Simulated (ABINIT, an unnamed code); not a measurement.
# GeSe (Pnma): G0W0 on several meshes in ABINIT, part 2 of 2

Aim: the GW shift of GeSe (Pnma) against the k mesh.

ABINIT 10.8.3; PBE and many-body steps on it, plane waves. Known limits of the many-body steps: not at the basis limit; no spin-orbit coupling; coarse k mesh.

So far. Step 4 (1×4×4): The gap on the mesh goes from 0.74 eV to 1.08 eV, a correction of +0.34 eV. Step 5 (Empty states on the mesh, 1×2×2 mesh, 150 bands): On this mesh the gap is 0.738 eV.

The database entry behind the starting cell differs from later determinations by our own check (about 0.3 % short), so it need not match the best structure at ambient conditions.

### 7. 1×2×2

This step: G0W0 on PBE, plane waves, norm-conserving pseudopotentials.

File run.abi:

```
acell 3*1.0 Angstrom
rprim 
  10.790000000000 0.000000000000 0.000000000000
  0.000000000000 3.820000000000 0.000000000000
  0.000000000000 0.000000000000 4.380000000000
ntypat 2
znucl 32 34
natom 8
typat 1 1 1 1 2 2 2 2
xred 
  0.121000000000 0.750000000000 0.894000000000
  0.621000000000 0.750000000000 0.606000000000
  0.379000000000 0.250000000000 0.394000000000
  0.879000000000 0.250000000000 0.106000000000
  0.852000000000 0.750000000000 0.497000000000
  0.352000000000 0.750000000000 0.003000000000
  0.648000000000 0.250000000000 0.997000000000
  0.148000000000 0.250000000000 0.503000000000
pp_dirpath "pseudos"
pseudos "Ge.upf, Se.upf"
ecut 56
ngkpt 1 2 2
nshiftk 1
shiftk 0 0 0
kptopt 1
chksymbreak 0
istwfk *1
occopt 1
irdwfk 1
optdriver 4
nband 138
gwcalctyp 0
ecutsigx 56
symsigma 1
nkptgw 1
kptgw 
  0.0000000000 0.0000000000 0.0000000000
bdgw 
  91 94
ecuteps 3.6
irdscr 1
ppmodel 1
indata_prefix "in"
outdata_prefix "out"
tmpdata_prefix "tmp"
```

Started as:

```
$ OMP_NUM_THREADS=1 mpirun -n 4 abinit run.abi > log
```

Numbers of over 12 decimals in the logs are rounded to 6 here.

Log:

```text
.Version 10.8.3 of ABINIT. v10.8.2 released Aug 2026.

 Symmetries : space group Pn m a (# 62); Bravais oP (primitive ortho.)
[... echo of the input left out ...]
== DATASET  1 ==================================================================
-   mpi_nproc: 4, omp_nthreads: 1 (-1 if OMP is not activated)

--- !DatasetInfo
iteration_state: {dtset: 1, }
dimensions: {natom: 8, nkpt: 4, mband: 138, nsppol: 1, nspinor: 1, nspden: 1, mpw: 24448, }
cutoff_energies: {ecut:  56.0, pawecutdg:  -1.0, }
electrons: {nelect:   1.84000000E+02, charge:   0.00000000E+00, occopt:   1.00000000E+00, tsmear:   1.00000000E-02, }

 SIGMA: Calculation of the GW corrections

 Based on a program developped by R.W. Godby, V. Olevano, G. Onida, and L. Reining.
 Incorporated in ABINIT by V. Olevano, G.-M. Rignanese, and M. Torrent.
.Using double precision arithmetic ; gwpc =  8

[... cell and pseudopotentials left out ...]
--------------------------------------------------------------------------------

 ==== K-mesh for the wavefunctions ====
 Number of points in the irreducible wedge :     4
[... list of points left out ...]
 Together with  8 symmetry operations and time-reversal symmetry
 yields     4 points in the full Brillouin Zone.

 ==== Q-mesh for screening function ====
 Number of points in the irreducible wedge :     4
[... list of points left out ...]
 Together with  8 symmetry operations and time-reversal symmetry
 yields     4 points in the full Brillouin Zone.

 vcoul_init : cutoff-mode = AUXILIARY_FUNCTION
 q-points for optical limit:   1
     1)      0.000010    0.000020    0.000030
 setmesh: FFT mesh size selected  =   144x   50x   60
          total number of points  =       432000

 Number of electrons calculated from density =  184.0000; Expected =  184.0000
[...]
number of k-points in IBZ                           4
 number of q-points in IBZ                           4
 number of symmetry operations                       8
 number of k-points in BZ                            4
 number of q-points in BZ                            4
 number of frequencies for dSigma/dE                 9
 frequency step for dSigma/dE [eV]                0.25
 number of omega for Sigma on real axis              0
 max omega for Sigma on real axis  [eV]           0.00
 zcut for avoiding poles [eV]                     0.10

 EPSILON^-1 parameters (SCR file):
 dimension of the eps^-1 matrix on file            397
 dimension of the eps^-1 matrix used               397
 number of plane-waves for wavefunctions         24355
 number of bands                                   138
 number of q-points in IBZ                           4
 number of frequencies                               2
 number of real frequencies                          1
 number of imag frequencies                          1

 matrix elements of self-energy operator (all in [eV])

 Perturbative Calculation

--- !SelfEnergy_ee
iteration_state: {dtset: 1, }
kpoint     : [   0.000,    0.000,    0.000, ]
spin       : 1
KS_gap     :    0.738
QP_gap     :    1.032
Delta_QP_KS:    0.294
data: !SigmaeeData |
     Band     E0 <VxcDFT>   SigX SigC(E0)      Z dSigC/dE  Sig(E)    E-E0       E
       91   5.337 -13.590 -15.847   2.730   0.783  -0.277 -13.219   0.370   5.707
       92   6.069 -14.205 -16.095   2.540   0.785  -0.274 -13.694   0.511   6.580
       93   6.807 -11.473  -7.534  -2.928   0.796  -0.256 -10.668   0.805   7.612
       94   8.824 -11.330  -7.057  -3.238   0.793  -0.261 -10.510   0.820   9.644

== END DATASET(S) ==============================================================
================================================================================

 -outvars: echo values of variables after computation  --------
           etotal      0.0000000000E+00
            nband         138
             nkpt           4
          spgroup          62
 [... the other variables as echoed above ...]

 Calculation completed.
```

Numbers from this step:

```
G0W0 gap on the points computed              : 1.032 eV
starting gap on the mesh                     : 0.7380 eV
k of the valence top                         : 0, 0, 0
k of the conduction bottom                   : 0, 0, 0
Z at the valence top                         : 0.785
Z at the conduction bottom                   : 0.796
least direct G0W0 gap on the computed points : 1.032 eV
```

Against G0W0 in ABINIT (1×4×4 mesh, 138 bands, screening to 98 eV, Godby-Needs plasmon pole), the gap moves by −0.046 eV.

### 8. The runs together

```csv
run,mesh,bands,screening cutoff (eV),DFT gap (eV),gap on the mesh (eV),direct (eV),ε∞ used
1×4×4,1×4×4,138,98,0.738,1.078,1.078,13.97
1×2×2,1×2×2,138,98,0.738,1.032,1.032,15.39
```

### 9. Summary of results

```yaml
1x4x4: 1.078 eV
1x2x2: 1.032 eV
known_limits: not at the basis limit; no spin-orbit coupling; coarse k mesh
```

**Reading.** 1×2×2: −0.046 eV against 1×4×4. Bands and cutoff are finite, so the gap is not at the basis limit. The miss can reach some tenths of an eV and take either sign; the mesh is an error of its own. In the G0W0 runs levels were corrected at 1 k point alone, so a gap called «on the mesh» is the least over those, and an edge elsewhere would be missed. A denser mesh or path gives a starting gap of 0.64 eV: the GW mesh misses a band edge, so its gaps are not the fundamental one. The 1×4×4 mesh is coarse for this cell, which bears on the long-range parts of exchange and screening. The many-body steps are scalar-relativistic: spin-orbit coupling is not in them.

[Paths, hosts, dates, memory and timing lines, banners, echoed tables and standing remarks are left out of the program output.]

[Logs are printed without paths, hosts, clocks, repeated set-up lines and the standing remarks that a program may print on its own settings, such as how far it seeks lower states.]

[Runs of the session that timed out or met a known fault of the program may be left out.]

[Hosts, paths, dates, database ids (printed as entryN), source tags and the programs' standing remarks are cut or masked in the printed files.]

[G0W0 gaps are taken among the corrected bands and points alone; a level outside them can change the order at an edge.]

[Where the unnamed code stands beside ABINIT at settings called matched, ABINIT's density can come from a denser mesh and the files from another edition; pairs whose starting gaps differed by over 0.03 eV were left out, so agreement reads better than it is.]
